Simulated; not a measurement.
# V_F in Rb2SiF6 (Fm-3m): charge-transition levels and formation energies

Charge states of V_F in Rb2SiF6 (Fm-3m), set against the band edges. Model: a cell of 72 host atoms with 1 F taken out.

Program: an electronic-structure code. Level of theory: place-levels on PBEsol runs: charge-transition levels and formation energies with image-charge correction and potential alignment at the atomic sites. Results are calculated unless marked as measured.

**1. The structure**

The cell holds 71 atoms: 16 Rb, 8 Si and 47 F. Cell: a = 11.901 Å, b = 11.901 Å, c = 11.901 Å, α = 60.0°, β = 60.0°, γ = 60.0°. It derives from Rb2SiF6 (space group Fm-3m). Nearest the centre at fractional (0.399, 0.399, 0.601): Si65 at 1.71 Å, F51 at 2.41 Å, F35 at 2.41 Å, F21 at 2.41 Å, F43 at 2.41 Å, Rb10 at 3.00 Å, Rb46 at 3.00 Å, Rb1 at 3.00 Å.

As a file:

```xyz
71
Lattice="0.0000 8.4154 8.4154 8.4154 0.0000 8.4154 8.4154 8.4154 0.0000" Properties=species:S:1:pos:R:3 pbc="T T T"
Rb    6.3115    6.3115    6.3115
Rb    2.1038    2.1038    2.1038
Si    0.0000    0.0000    0.0000
F     4.2077    6.7095    4.2077
F     4.2077    4.2077    1.7058
F     4.2077    4.2077    6.7095
F     4.2077    1.7058    4.2077
F     6.7095    4.2077    4.2077
F     1.7058    4.2077    4.2077
Rb   10.5192   10.5192    6.3115
Rb    6.3115    6.3115    2.1038
Si    4.2077    4.2077    0.0000
F     8.4154   10.9172    4.2077
F     8.4154    8.4154    1.7058
F     8.4154    5.9135    4.2077
F    10.9172    8.4154    4.2077
F     5.9135    8.4154    4.2077
Rb   10.5192    6.3115   10.5192
Rb    6.3115    2.1038    6.3115
Si    4.2077    0.0000    4.2077
F     8.4154    6.7095    8.4154
F     8.4154    4.2077    5.9135
F     8.4154    4.2077   10.9172
F     8.4154    1.7058    8.4154
F    10.9172    4.2077    8.4154
F     5.9135    4.2077    8.4154
Rb   14.7269   10.5192   10.5192
Rb   10.5192    6.3115    6.3115
Si    8.4154    4.2077    4.2077
F    12.6231   10.9172    8.4154
F    12.6231    8.4154    5.9135
F    12.6231    8.4154   10.9172
F    12.6231    5.9135    8.4154
F    15.1249    8.4154    8.4154
F    10.1212    8.4154    8.4154
Rb    6.3115   10.5192   10.5192
Rb    2.1038    6.3115    6.3115
Si    0.0000    4.2077    4.2077
F     4.2077   10.9172    8.4154
F     4.2077    8.4154    5.9135
F     4.2077    8.4154   10.9172
F     4.2077    5.9135    8.4154
F     6.7095    8.4154    8.4154
F     1.7058    8.4154    8.4154
Rb   10.5192   14.7269   10.5192
Rb    6.3115   10.5192    6.3115
Si    4.2077    8.4154    4.2077
F     8.4154   15.1249    8.4154
F     8.4154   12.6231    5.9135
F     8.4154   12.6231   10.9172
F     8.4154   10.1212    8.4154
F    10.9172   12.6231    8.4154
F     5.9135   12.6231    8.4154
Rb   10.5192   10.5192   14.7269
Rb    6.3115    6.3115   10.5192
Si    4.2077    4.2077    8.4154
F     8.4154   10.9172   12.6231
F     8.4154    8.4154   10.1212
F     8.4154    8.4154   15.1249
F     8.4154    5.9135   12.6231
F    10.9172    8.4154   12.6231
F     5.9135    8.4154   12.6231
Rb   14.7269   14.7269   14.7269
Rb   10.5192   10.5192   10.5192
Si    8.4154    8.4154    8.4154
F    12.6231   15.1249   12.6231
F    12.6231   12.6231   10.1212
F    12.6231   12.6231   15.1249
F    12.6231   10.1212   12.6231
F    15.1249   12.6231   12.6231
F    10.1212   12.6231   12.6231
```

The host's dielectric constants go in as inputs: 1.95 for the electrons alone, 5.53 with the ions, computed on the host (DFPT, PBEsol).

The cell's shortest repeat is 11.9 Å.

**2. Charge states**

A transition level is the Fermi level at which two charge states cost the same, so each charge needs its own total energy, at its own relaxed structure.

Each atom starts 0.05 Å or so off its site in a random direction: a symmetric start keeps its symmetry, and would miss off-centre moves and Jahn–Teller distortions. Forces are taken at one point at (¼, ¼, ¼). The cell holds 1 electron more than the neutral one, with a uniform background that keeps it neutral on the whole.

One of the inputs; charge, spin and start change from state to state.

qm1.relax/input.yaml

```yaml
crystal:
  lattice:
    - [0.0, 4.20768882, 4.20768882]
    - [4.20768882, 0.0, 4.20768882]
    - [4.20768882, 4.20768882, 0.0]
  atoms:
    - { symbol: Rb, position: [0.75, 0.75, 0.75] }
    - { symbol: Rb, position: [0.25, 0.25, 0.25] }
    - { symbol: Si, position: [0.0, 0.0, 0.0] }
    - { symbol: F, position: [0.79729452, 0.20270548, 0.79729452] }
    - { symbol: F, position: [0.20270548, 0.20270548, 0.79729452] }
    - { symbol: F, position: [0.79729452, 0.79729452, 0.20270548] }
    - { symbol: F, position: [0.20270548, 0.79729452, 0.20270548] }
    - { symbol: F, position: [0.20270548, 0.79729452, 0.79729452] }
    - { symbol: F, position: [0.79729452, 0.20270548, 0.20270548] }
  supercell: [2, 2, 2]
  defects: [{ vacancy: 14 }]
total_charge: -1
basis:
  ecutwfc: 420
  xc_grid: 2
hamiltonian:
  xc: pbesol
kpoints:
  mp_grid: { grid: [1, 1, 1], shift: [0.25, 0.25, 0.25] }
scf:
  occupations: { method: fixed }
  max_iter: 60
output:
  forces: true
  charged_corrections: { epsilon: 1.95, static_epsilon: 5.53 }
relax:
  f_tol: 0.02
  max_steps: 80
  random_displacement: { amplitude: 0.05, seed: 334 }
checkpoint:
  write: "../qm1.relax.run"
  compress: false
  write_wavefunctions: true
  write_every: 100000
```

Command:

```bash
> dft run input.yaml --threads 4 --pin off --max-ram 6594MiB --backend cpu --events-out ev --progress --plain --runs-dir out
```

The run of this state that the levels use, under PBEsol:

qm1.point/input.yaml

```yaml
crystal:
  checkpoint: "../qm1.relax.run"
  host: checkpoint
total_charge: -1
basis:
  ecutwfc: 420
  xc_grid: 2
hamiltonian:
  xc: pbesol
kpoints:
  mp_grid: { grid: [1, 1, 1], shift: [0.25, 0.25, 0.25] }
scf:
  occupations: { method: fixed }
  max_iter: 60
output:
  forces: true
  eigenvalues: true
  charged_corrections:
    epsilon: 1.95
    static_epsilon: 5.53
    defect_position: [0.398113, 0.398113, 0.601887]
  eigenstates: { localisation: true }
  populations: true
  band_densities: [{ bands: [v1, v1] }, { bands: [c1, c1] }]
  write_density: true
  write_potential: true
  volumetric_format: npy
checkpoint:
  read: "../qm1.relax.run"
  write: "../qm1.point.run"
  compress: false
  write_wavefunctions: false
  write_every: 100000
```

Relaxations under PBEsol at one point at (¼, ¼, ¼); times on 4 threads of Intel Xeon Platinum 8488C (Sapphire Rapids), shared host:

```csv
charge,moment (μB),occupations,outcome,steps,largest displacement against the far atoms (Å),time
−1,0,fixed,converged,7,0.23,2.1 min
0,1,fixed,converged,6,0.07,3.3 min
+1,0,fixed,converged,9,0.74,2.4 min
```

Single points under PBEsol at one point at (¼, ¼, ¼); times on 4 threads of Intel Xeon Platinum 8488C (Sapphire Rapids), shared host:

```
charge  moment (μB)  occupations    outcome  time
    −1            0        fixed  converged  22 s
     0            1        fixed  converged  49 s
    +1            0        fixed  converged  22 s
```

Distances (Å) from the ideal centre to the nearest atoms after relaxation with PBEsol:

```csv
charge,moment (μB),1.,2.,3.,4.,5.,6.
−1,0,Si 1.49,F 2.56,F 2.56,F 2.57,F 2.57,Rb 2.89
0,1,Si 1.65,F 2.39,F 2.40,F 2.40,F 2.41,Rb 3.03
+1,0,F 1.76,F 1.78,Si 1.81,F 2.44,F 2.45,Rb 3.22
```

**3. place-levels, PBEsol**

A charged cell interacts with its images and the background, and its potential has another zero than the host's. place-levels removes the first by a point-charge model, screened by the static dielectric constant since the ions have relaxed around the charge, and the second by comparing potentials at atoms far from the defect.

The host is a run of the defect-free crystal in the same cutoffs, grids and k-points, so that basis and sampling errors cancel in part in the differences. The host is run in a cell of 9 atoms on a matching mesh. Its band edges are searched through the zone by a band path, so the gap is smaller than, or equal to, that on the mesh. Chemical potentials are energies per atom of F (F2 molecule), run with the same functional and cutoff.

levels.point.yaml

```yaml
host:
  run: host.point.run
states: [qm1.point.run, q0_M1.point.run, qp1.point.run]
geometry_from:
  qm1.point.run: qm1.relax.run
  q0_M1.point.run: q0_M1.relax.run
  qp1.point.run: qp1.relax.run
  host.point.run: host.relax.run
chemical_potentials:
  F:
    energy: -797.642924
    dataset: <sha256 of the dataset>
```

Command:

```bash
> dft place-levels levels.point.yaml -- --threads 4 --pin off --max-ram 6594MiB
```

Numbers of over 12 decimals in the logs are rounded to 6 here.

The log of the run:

```text
[... repeated set-up lines and file paths are left out, and long positions are rounded to six places ...]
(+1/0) 5.460 eV above the valence edge, 1.800 eV under the conduction edge
(0/-1) 6.129 eV above the valence edge, 1.130 eV under the conduction edge
formation energy of charge +1: +0.821 eV with the Fermi level at the valence edge
formation energy of charge 0: +6.281 eV with the Fermi level at the valence edge
formation energy of charge -1: +12.410 eV with the Fermi level at the valence edge
  edges by pbesol, gap 7.260 eV; the host is sampled to repeats of 11.90 Å
  the defect's cells are sampled to repeats of 11.90 Å, like sampling
  charge +1: -94163.1209 eV with its correction of +0.281 eV, at epsilon 5.53, aligned at sites: -0.0740 eV, mean over 24 atomic sites at or beyond 5.95 Å from the host's site at [0.3986, 0.3986, 0.6014] by the defect at [0.3981, 0.3981, 0.6019], with [...]
  charge 0: +0.000 eV for its dipole among its images, +0.000 omitted
  charge -1: -94150.0070 eV with its correction of +0.428 eV, at epsilon 5.53, aligned at sites: -0.0730 eV, mean over 24 atomic sites at or beyond 5.95 Å from the host's site at [0.3986, 0.3986, 0.6014] by the defect at [0.3981, 0.3981, 0.6019], with [...]
  of states[2] (qp1.point.run): how wide its charge is, is not read beside other atoms or cores, and a band state would take no correction. [...]
  of states[0] (qm1.point.run): how wide its charge is, is not read beside other atoms or cores, and a band state would take no correction. [...]
```

Wall time 0.43 s (4 threads of Intel Xeon Platinum 8488C (Sapphire Rapids), shared host).

Under PBEsol the gap is 7.26 eV, (+1/0) 5.46, (0/−1) 6.13 eV.

Levels between the charges placed, in eV above the valence top:

|  | gap (eV) | (+1/0) | (0/−1) |
| --- | --- | --- | --- |
| PBEsol | 7.26 | 5.46 | 6.13 |

Corrections by state:

```csv
charge,moment (μB),image terms and alignment (eV),band filling (eV),ε used,"over the lowest of its charge, as the program ranks them, band filling apart (eV)"
+1,0.0,0.281,-,5.53,0.000
0,1.0,0.000,-,-,0.000
−1,0.0,0.428,-,5.53,0.000
```

From the program's caveats on the states, each cut to its opening words:

- charge +1, −1: how wide its charge is, is not read beside other atoms or cores, and a band state would take no correction

Chemical potentials of the elements' reference phases, run alike. Formation energies (elemental references), with the Fermi level at the valence top and at the conduction bottom (gap 7.26 eV):

```
charge  at valence top (eV)  at conduction bottom (eV)  correction included (eV)
    +1                 0.82                       8.08                      0.28
     0                 6.28                       6.28                      0.00
    −1                12.41                       5.15                      0.43
```

(Fermi level (eV), lowest formation energy (eV)): (0.00, 0.82), (0.66, 1.48), (1.32, 2.14), (1.98, 2.80), (2.64, 3.46), (3.30, 4.12), (3.96, 4.78), (4.62, 5.44), (5.28, 6.10), (5.94, 6.28), (6.60, 5.81), (7.26, 5.15)

**4. Levels against the band edges, LDA**

LDA on the same structure is run to see how far the result rests on the functional, though not on the errors that semilocal functionals share.

qm1.lda/input.yaml

```yaml
crystal:
  checkpoint: "../qm1.relax.run"
  host: checkpoint
total_charge: -1
basis:
  ecutwfc: 420
  xc_grid: 2
hamiltonian:
  xc: lda
kpoints:
  mp_grid: { grid: [1, 1, 1], shift: [0.25, 0.25, 0.25] }
scf:
  occupations: { method: fermi_dirac, width: 0.01 }
  max_iter: 60
output:
  forces: true
  eigenvalues: true
  charged_corrections:
    epsilon: 1.95
    static_epsilon: 5.53
    defect_position: [0.398113, 0.398113, 0.601887]
checkpoint:
  write: "../qm1.lda.run"
  compress: false
  write_wavefunctions: false
  write_every: 100000
```

Elapsed: 30 s, on 4 threads; peak memory 2.1 GiB; 1.8 min of CPU time.

levels.lda.yaml

```yaml
host:
  run: host.lda.run
states: [qm1.lda.run, q0_M1.lda.run, qp1.lda.run]
geometry_from:
  qm1.lda.run: qm1.relax.run
  q0_M1.lda.run: q0_M1.relax.run
  qp1.lda.run: qp1.relax.run
  host.lda.run: host.relax.run
chemical_potentials:
  F:
    energy: -790.693682
    dataset: <sha256 of the dataset>
```

Command:

```bash
> dft place-levels levels.lda.yaml -- --threads 4 --pin off --max-ram 6594MiB
```

The log of the run:

```text
(+1/0) 5.775 eV above the valence edge, 1.239 eV under the conduction edge
(0/-1) 6.181 eV above the valence edge, 0.834 eV under the conduction edge
formation energy of charge +1: +0.909 eV with the Fermi level at the valence edge
formation energy of charge 0: +6.684 eV with the Fermi level at the valence edge
formation energy of charge -1: +12.865 eV with the Fermi level at the valence edge
  edges by lda, gap 7.015 eV; the host is sampled to repeats of 11.90 Å
[... the lines on each state left out ...]
```

Elapsed: 0.42 s, on 4 threads.

Under LDA the gap is 7.01 eV, (+1/0) 5.78, (0/−1) 6.18 eV; the stage before (PBEsol) gave a gap of 7.26 eV and levels within 0.32 eV of these.

**5. The ladder**

Levels between neighbouring charges, in eV above each run's own valence top:

|  | gap (eV) | (+1/0) | (0/−1) | CPU time a state at this stage (restarts are quicker than cold starts) |
| --- | --- | --- | --- | --- |
| PBEsol, (¼, ¼, ¼) | 7.26 | 5.46 | 6.13 | 1.8 min |
| LDA on PBEsol structures, (¼, ¼, ¼) | 7.01 | 5.78 | 6.18 | 2.4 min |

**6. Summary of results**

- gap of the host: 7.26 eV (PBEsol)
- level (plus 1/0): 5.46 eV above the valence top
- level (0/minus 1): 6.13 eV above the valence top
- lowest of the charges placed, just above the valence top (0.02 eV): +1
- lowest of the charges placed, just below the conduction bottom (0.02 eV): −1
- lowest formation energy at mid-gap of the charges run, elemental references: 4.45 eV

**Reading.** Of the charges placed (−1, 0 and +1), the lowest changes at 5.46 eV (+1/0) and 6.13 eV (0/−1) above the valence top, in a gap of 7.26 eV. Charges above +1 and below −1 were not placed, so these runs say nothing of levels that involve them. States placed: +1 at 0 μB; 0 at 1 μB; −1 at 0 μB. Other spin states or structures, where not listed, weren't placed. Limits: one k-point off the zone centre stands for the whole zone; PBEsol makes the gap too small and tends to spread out bound carriers; where a gas molecule sets a chemical potential or the host's formation energy, its binding is uncorrected.

[Logs are printed without paths, hosts, clocks, repeated set-up lines and the standing remarks that a program may print on its own settings, such as how far it seeks lower states.]

[Hosts, paths, dates, database ids (printed as entryN), source tags and the programs' standing remarks are cut or masked in the printed files.]

[Where a table of states has a column of steps, it counts the stored structures, which are thinned; the runs took as many ionic steps or more.]

[A defect's name tells the site on which it was built; relaxed atoms can leave that site.]

[For some hosts the program warned that the k-mesh of the response run may be too coarse for force constants and the static dielectric constant; such warnings are not shown here.]
